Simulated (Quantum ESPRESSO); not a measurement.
**CaS (Oldhamite): potentials for phonons**

Wanted: the same phonon run on CaS (Oldhamite) at several levels.

Method: DFT LDA, scalar-relativistic, plane waves, PseudoDojo norm-conserving pseudopotentials, in Quantum ESPRESSO 7.5.

Most raw output is cut from this account.

The database entry behind the starting cell differs from later determinations by our own check (0.1 to 0.3 % short, probably kX units), so it need not match the best structure at ambient conditions.

## Step 1: Set-up

It takes space group Fm-3m (No. 225, cubic). The conventional cell has a = 5.686 Å, b = 5.686 Å, c = 5.686 Å, α = 90.00°, β = 90.00°, γ = 90.00°. Ca has 6 S at 2.84 Å nearest. Nearest to S lie 6 Ca at 2.84 Å. Farther neighbours and most contacts between anions are not listed.

## Step 2: A probe with smearing

Before anything dear is run, a loose run with smearing shows whether this is a metal and how far the cell is from rest.

The input, probe.in:

```
&CONTROL
  calculation = 'scf'
  prefix      = 'x'
  outdir      = './tmp'
  pseudo_dir  = './pseudo'
  tprnfor     = .true.
  tstress     = .true.
  verbosity   = 'high'
/
&SYSTEM
  ibrav       = 0
  nat         = 2
  ntyp        = 2
  ecutwfc     = 60.0
  occupations = 'smearing'
  smearing    = 'gaussian'
  degauss     = 0.01
/
&ELECTRONS
  conv_thr         = 1.0d-07
  mixing_beta      = 0.7
  electron_maxstep = 100
/
ATOMIC_SPECIES
 Ca     40.0780  Ca.upf
 S      32.0600  S.upf
CELL_PARAMETERS angstrom
     0.000000000    2.843000000    2.843000000
     2.843000000    0.000000000    2.843000000
     2.843000000    2.843000000    0.000000000
ATOMIC_POSITIONS crystal
 Ca     0.000000000   0.000000000   0.000000000
 S      0.500000000   0.500000000   0.500000000
K_POINTS automatic
 6 6 6 0 0 0
```

Run with:

```
$ OMP_NUM_THREADS=1 mpirun -n 4 pw.x -nk 4 -in probe.in > probe.out
```

Elapsed: 2.7 s, on 4 MPI ranks of Arm Neoverse V2, shared host; 10 s of CPU time.

Numbers from this step:

```yaml
volume_per_atom: 22.98 Å³
pressure: -4.014 GPa
gap_on_the_k_mesh: 2.140 eV
```

A gap of 2.1 eV opens on this mesh, so the crystal is taken as an insulator; the start stands at -4.0 GPa.

## Step 3: Relaxation

Frequencies change by per cents with a per cent of volume, so the structure is first brought to rest at this level of theory.

The input, relax.in:

```
&CONTROL
  calculation   = 'vc-relax'
  prefix        = 'x'
  outdir        = './tmp'
  pseudo_dir    = './pseudo'
  tprnfor       = .true.
  tstress       = .true.
  forc_conv_thr = 2.0d-05
  etot_conv_thr = 1.0d-07
  nstep         = 40
/
&SYSTEM
  ibrav       = 0
  nat         = 2
  ntyp        = 2
  ecutwfc     = 60.0
  occupations = 'fixed'
  nbnd        = 10
/
&ELECTRONS
  conv_thr         = 1.0d-11
  mixing_beta      = 0.7
  electron_maxstep = 100
/
&IONS
/
&CELL
  press_conv_thr = 0.2
/
ATOMIC_SPECIES
 Ca     40.0780  Ca.upf
 S      32.0600  S.upf
CELL_PARAMETERS angstrom
     0.000000000    2.843000000    2.843000000
     2.843000000    0.000000000    2.843000000
     2.843000000    2.843000000    0.000000000
ATOMIC_POSITIONS crystal
 Ca     0.000000000   0.000000000   0.000000000
 S      0.500000000   0.500000000   0.500000000
K_POINTS automatic
 8 8 8 0 0 0
```

Run with:

```
$ OMP_NUM_THREADS=1 mpirun -n 4 pw.x -nk 4 -in relax.in > relax.out
```

It took 22 s on 4 MPI ranks; 89 s of CPU time.

The steps of the relaxation:

```csv
step,energy less that of the first step (eV),largest force (eV/Å),pressure (GPa),volume (Å³)
1,0.0000,0.0000,-4.02,45.96
2,-0.0203,0.0000,-2.91,45.02
3,-0.0375,0.0000,-1.02,43.64
4,-0.0396,0.0000,0.08,42.93
5,-0.0396,0.0000,0.00,42.98
6,-0.0396,0.0000,0.00,42.98
7,-0.0377,0.0000,-0.07,42.98
```

```csv
"conventional cell, symmetrised",before,after,change
a (Å),5.686,5.560,-2.2 %
b (Å),5.686,5.560,-2.2 %
c (Å),5.686,5.560,-2.2 %
volume (Å³/atom),22.98,21.49,-6.5 %
```

The relaxed structure:

```
Ca S
1.0
     0.00000    2.78013    2.78013
     2.78013    0.00000    2.78013
     2.78013    2.78013    0.00000
Ca S
1 1
Direct
  0.00000 0.00000 0.00000
  0.50000 0.50000 0.50000
```

The last row of the table of steps is pw.x's closing run on a basis chosen anew for the final cell, so its energy can jump.

Numbers from this step:

```
volume per atom   : 21.49 Å³
pressure          : -0.071 GPa
gap on the k-mesh : 1.970 eV
```

The volume changes by -6.5 % from the cell with which this run began.

## Step 4: Ground state

The response is built on this ground state, so it is converged far tighter than an energy would need. With a gap, occupations are fixed, which also allows the response to an electric field.

The input, scf.in:

```
&CONTROL
  calculation = 'scf'
  prefix      = 'x'
  outdir      = './tmp'
  pseudo_dir  = './pseudo'
  tprnfor     = .true.
  tstress     = .true.
/
&SYSTEM
  ibrav       = 0
  nat         = 2
  ntyp        = 2
  ecutwfc     = 60.0
  occupations = 'fixed'
  nbnd        = 10
/
&ELECTRONS
  conv_thr         = 1.0d-12
  mixing_beta      = 0.7
  electron_maxstep = 100
/
ATOMIC_SPECIES
 Ca     40.0780  Ca.upf
 S      32.0600  S.upf
CELL_PARAMETERS angstrom
     0.000000000    2.780134381    2.780134381
     2.780134381    0.000000000    2.780134381
     2.780134381    2.780134381    0.000000000
ATOMIC_POSITIONS crystal
 Ca     0.000000000   0.000000000   0.000000000
 S      0.500000000   0.500000000   0.500000000
K_POINTS automatic
 8 8 8 0 0 0
```

Run with:

```
$ OMP_NUM_THREADS=1 mpirun -n 4 pw.x -nk 4 -in scf.in > scf.out
```

Run time: 5.2 s. Hardware: 4 MPI ranks.

The cell stands at -0.071 GPa, close enough for phonons.

## Step 5: Linear response at Γ

At q = 0 one unit cell holds all displacements; symmetry groups them into irreducible representations that are solved one by one. The response to a field gives ε∞ and the Born charges, which polar modes need.

The input, ph.in:

```
phonons
&INPUTPH
  prefix = 'x'
  outdir = './tmp'
  fildyn = 'g.dyn'
  tr2_ph = 1.0d-18
  epsil  = .true.
/
0.000000000000 0.000000000000 0.000000000000
```

Run with:

```
$ OMP_NUM_THREADS=1 mpirun -n 4 ph.x -nk 4 -in ph.in > ph.out
```

Elapsed: 73 s, on 4 MPI ranks; 4.8 min of CPU time.

Read from the output:

```yaml
miss_of_the_charge_sum_rule: 0.003940 e
largest_acoustic_frequency_at_the_zone_centre_before_the_sum_rule: 1.31 cm⁻¹
highest_optical_zone_centre_mode_no_lo_to_term: 243.1 cm⁻¹
lowest_optical_zone_centre_mode: 243.1 cm⁻¹
mean_high_frequency_dielectric_constant: 5.428
largest_born_charge_in_size_third_of_the_trace: 2.361 e
```

Born charge (rows field, columns displacement), before the sum rule (e), principal values of the symmetric part by kind of site:

```
atom  atoms with these values    low  middle   high   mean
 Ca1                        1   2.36    2.36   2.36   2.36
  S2                        1  -2.36   -2.36  -2.36  -2.36
```

In full for S2:

```
-2.36  0.00  0.00
 0.00 -2.36  0.00
 0.00  0.00 -2.36
```

High-frequency dielectric tensor:

```
5.43 0.00 0.00
0.00 5.43 0.00
0.00 0.00 5.43
```

The acoustic modes at Γ come out as far as 1.3 cm⁻¹ from zero, where they should vanish, a small numerical error; the Born charges miss their sum rule by 0.0039 e, which is good.

## Step 6: Zone-centre analysis

A rigid shift of the crystal must cost nothing, but grids and finite bases break this; the acoustic sum rule is imposed before the matrix is diagonalised again. With Born charges the intensities follow, and the static dielectric tensor.

The input, dynmat.in:

```
&INPUT
  fildyn = 'g.dyn'
  asr    = 'simple'
  fileig = 'dynmat.eig'
  lperm  = .true.
/
```

Run with:

```
$ dynmat.x -in dynmat.in > dynmat.out
```

Wall time 0.47 s (1 thread).

Numbers from this step:

```
mean static dielectric constant : 11.48
```

Unit eigenvectors of the mass-weighted matrix after the sum rule; no LO-TO term. Modes at Γ, with each element's share of the kinetic energy:

| mode | frequency (cm⁻¹) | symmetry | Ca % | S % |
| --- | --- | --- | --- | --- |
| 1 | 0.0 | acoustic | 56 | 44 |
| 2 | 0.0 | acoustic | 56 | 44 |
| 3 | 0.0 | acoustic | 56 | 44 |
| 4 | 243.1 | T1u | 44 | 56 |
| 5 | 243.1 | T1u | 44 | 56 |
| 6 | 243.1 | T1u | 44 | 56 |

Displacements in mode 5 (243.1 cm⁻¹), the largest set to 1:
```
Ca1  0.00  0.00 -0.80
S2   0.00  0.00  1.00
```

Degenerate modes summed, no LO-TO term. Infrared lines, with heights relative to the strongest:

```
position (cm⁻¹)  lines merged  label  IR intensity, relative
            243             3    T1u                     100
```

Static dielectric tensor (ions relaxed, fixed cell):

```
11.48  0.00  0.00
 0.00 11.48  0.00
 0.00  0.00 11.48
```

The rule moves no optical mode by more than 0.1 cm⁻¹.

## Step 7: Modes along a direction of q (1 0 0)

A longitudinal polar mode sets up a macroscopic field that stiffens it; the term hangs on the direction from which q goes to zero.

The input, dynmat.in:

```
&INPUT
  fildyn = 'g.dyn'
  asr    = 'simple'
  fileig = 'dynmat.eig'
  q(1)   = 1.0
  q(2)   = 0.0
  q(3)   = 0.0
/
```

Run with:

```
$ dynmat.x -in dynmat.in > dynmat.out
```

Wall time 0.47 s (1 thread).

Read from the output:

| Item | Value |
| --- | --- |
| highest mode moved by the LO-TO term | 353.5 cm⁻¹ |

Zone-centre frequencies as printed; negative means imaginary. Modes:

```
mode  frequency (cm⁻¹)
   1                 0
   2                 0
   3                 0
   4             243.1
   5             243.1
   6             353.5
```

The field moves one mode, from 243 to 354 cm⁻¹; the others stay.

## Step 8: Relaxation, LDA, GBRV ultrasoft

Each level has its own equilibrium cell, and frequencies belong to that cell.

The potential files change with the level, under the same file names as before.

This step: DFT LDA, scalar-relativistic, plane waves, GBRV ultrasoft pseudopotentials (Quantum ESPRESSO 7.5).

relax.in, as its differences from that of step 3:

```diff
@@ -15,3 +15,4 @@
   ntyp        = 2
-  ecutwfc     = 60.0
+  ecutwfc     = 40.0
+  ecutrho     = 240.0
   occupations = 'fixed'
@@ -33,5 +34,5 @@
 CELL_PARAMETERS angstrom
-     0.000000000    2.843000000    2.843000000
-     2.843000000    0.000000000    2.843000000
-     2.843000000    2.843000000    0.000000000
+     0.000000000    2.780134381    2.780134381
+     2.780134381    0.000000000    2.780134381
+     2.780134381    2.780134381    0.000000000
 ATOMIC_POSITIONS crystal
```

Run with:

```
$ OMP_NUM_THREADS=1 mpirun -n 4 pw.x -nk 4 -in relax.in > relax.out
```

The job ended after 12 s (4 MPI ranks; 47 s of CPU time).

Little changed from the start: no atom moved by 0.005 Å and no cell edge by 0.1 %.

Numbers from this step:

```
volume per atom   : 21.52 Å³
pressure          : 0 GPa
gap on the k-mesh : 1.973 eV
```

## Step 9: Ground state, LDA, GBRV ultrasoft

scf.in, as its differences from that of step 4:

```diff
@@ -12,3 +12,4 @@
   ntyp        = 2
-  ecutwfc     = 60.0
+  ecutwfc     = 40.0
+  ecutrho     = 240.0
   occupations = 'fixed'
@@ -25,5 +26,5 @@
 CELL_PARAMETERS angstrom
-     0.000000000    2.780134381    2.780134381
-     2.780134381    0.000000000    2.780134381
-     2.780134381    2.780134381    0.000000000
+     0.000000000    2.781646396    2.781646396
+     2.781646396    0.000000000    2.781646396
+     2.781646396    2.781646396    0.000000000
 ATOMIC_POSITIONS crystal
```

Run with:

```
$ OMP_NUM_THREADS=1 mpirun -n 4 pw.x -nk 4 -in scf.in > scf.out
```

The job ended after 3.5 s (4 MPI ranks).

## Step 10: Linear response at Γ, LDA, GBRV ultrasoft

It starts from a fresh copy of the ground state of step 9.

ph.in is that of step 5.

Run with:

```
$ OMP_NUM_THREADS=1 mpirun -n 4 ph.x -nk 4 -in ph.in > ph.out
```

Elapsed: 45 s, on 4 MPI ranks; 3 min of CPU time.

Numbers from this step:

```yaml
miss_of_the_charge_sum_rule: 0.003720 e
largest_acoustic_frequency_at_the_zone_centre_before_the_sum_rule: -9.8 cm⁻¹
highest_optical_zone_centre_mode_no_lo_to_term: 242.7 cm⁻¹
lowest_optical_zone_centre_mode: 242.7 cm⁻¹
mean_high_frequency_dielectric_constant: 5.422
largest_born_charge_in_size_third_of_the_trace: 2.359 e
```

Born charge (rows field, columns displacement), before the sum rule (e), principal values of the symmetric part by kind of site:

```csv
atom,atoms with these values,low,middle,high,mean
Ca1,1,2.36,2.36,2.36,2.36
S2,1,-2.36,-2.36,-2.36,-2.36
```

In full for Ca1:

```
2.36 0.00 0.00
0.00 2.36 0.00
0.00 0.00 2.36
```

The acoustic modes at Γ come out as far as 9.8 cm⁻¹ from zero, where they should vanish, a small numerical error; the Born charges miss their sum rule by 0.0037 e, which is good.

## Step 11: Modes with the sum rule, LDA, GBRV ultrasoft

The input, dynmat.in:

```
&INPUT
  fildyn = 'g.dyn'
  asr    = 'simple'
  fileig = 'dynmat.eig'
  lperm  = .true.
/
```

Run with:

```
$ dynmat.x -in dynmat.in > dynmat.out
```

It took 0.47 s on 1 thread.

This step gave:

| Quantity | Value |
| --- | --- |
| highest optical zone-centre mode (no LO-TO term) | 242.9 cm⁻¹ |
| lowest optical zone-centre mode | 242.9 cm⁻¹ |
| mean static dielectric constant | 11.47 |

Unit eigenvectors of the mass-weighted matrix after the sum rule; no LO-TO term. The modes at Γ (shares of kinetic energy by element, %):

```csv
mode,frequency (cm⁻¹),symmetry,Ca %,S %
1,0.0,acoustic,56,44
2,0.0,acoustic,56,44
3,0.0,acoustic,56,44
4,242.9,T1u,44,56
5,242.9,T1u,44,56
6,242.9,T1u,44,56
```

With LDA and GBRV ultrasoft the highest optical mode lies at 243 cm⁻¹, -0.1 % from the first level, in a cell 0.2 % larger.

## Step 12: Modes along a direction of q (0 0 1)

The input, dynmat.in:

```
&INPUT
  fildyn = 'g.dyn'
  asr    = 'simple'
  fileig = 'dynmat.eig'
  q(1)   = 0.0
  q(2)   = 0.0
  q(3)   = 1.0
/
```

Run with:

```
$ dynmat.x -in dynmat.in > dynmat.out
```

Elapsed: 0.47 s, on 1 thread.

This step gave:

```
highest mode moved by the LO-TO term : 353.2 cm⁻¹
```

Zone-centre frequencies as printed; negative means imaginary. Modes:

```csv
mode,frequency (cm⁻¹)
1,0
2,0
3,0
4,242.9
5,242.9
6,353.2
```

The field moves one mode, from 243 to 353 cm⁻¹; the others stay.

## Step 13: The ladder

Simple sum rule. Levels:

```csv
functional,potentials,ecutwfc (Ry),k mesh,volume (Å³/atom),pressure (GPa),gap (eV),optical mode 1 (cm⁻¹),optical mode 2 (cm⁻¹),optical mode 3 (cm⁻¹),mean ε∞,CPU time (s)
LDA,PseudoDojo norm-conserving,60,8x8x8,21.49,-0.07,1.97,243.1,243.1,243.1,5.428,310.3
LDA,GBRV ultrasoft,40,8x8x8,21.52,0,1.973,242.9,242.9,242.9,5.422,191.9
```

## Step 14: What came out

```json
{
 "space group after relaxation": "Fm-3m",
 "volume per atom": "21.5 Å³",
 "gap on the k-mesh": "1.97 eV",
 "highest optical zone-centre mode (no LO-TO term)": "243.1 cm⁻¹",
 "highest mode moved by the LO-TO term": "353.5 cm⁻¹",
 "mean high-frequency dielectric constant": "5.43",
 "largest Born charge in size (third of the trace)": "2.36 e",
 "mean static dielectric constant": "11.5",
 "imaginary optical modes at the zone centre, first level (no q mesh in this session)": "none",
 "highest listed optical mode, LDA with PseudoDojo NC": "243.1 cm⁻¹",
 "highest listed optical mode, LDA with GBRV ultrasoft": "242.9 cm⁻¹"
}
```

Counted from their means, the levels span 0.2 % in volume and 0.1 % in the highest listed mode, with one functional throughout. Left out of this account: PBE with PseudoDojo NC, since it is gradient-corrected and no frozen-mode check or second program bears its response out. What is said of the levels holds for those shown. At the LDA level the optical modes of CaS (Oldhamite) at the zone centre (no LO-TO term) lie at 243 cm⁻¹. Along the directions run, the highest mode that the macroscopic field moves lies at 354 cm⁻¹. Lattice motion raises the mean dielectric constant from 5.428 to 11.48. The Born charge of S is -2.361 e against a formal charge of -2, somewhat above it. The Lyddane-Sachs-Teller relation holds: (ωLO/ωTO)² is 2.11 and ε₀/ε∞ is 2.11. These are harmonic frequencies at zero temperature: anharmonic shifts and linewidths and thermal expansion are left out. The relaxation ran at 60 Ry, under the 72 Ry recommended for these files; the stress of so short a basis can leave the cell about one per cent too small. The LDA runs differ in the fit of the correlation energy, Perdew-Zunger in some and Perdew-Wang in others.

[Host names and launcher messages were left out of these logs when they were recorded.]

[Logs are printed without paths, hosts, clocks, repeated set-up lines and the standing remarks that a program may print on its own settings, such as how far it seeks lower states.]

[Hosts, paths, dates, database ids (printed as entryN), source tags and the programs' standing remarks are cut or masked in the printed files.]
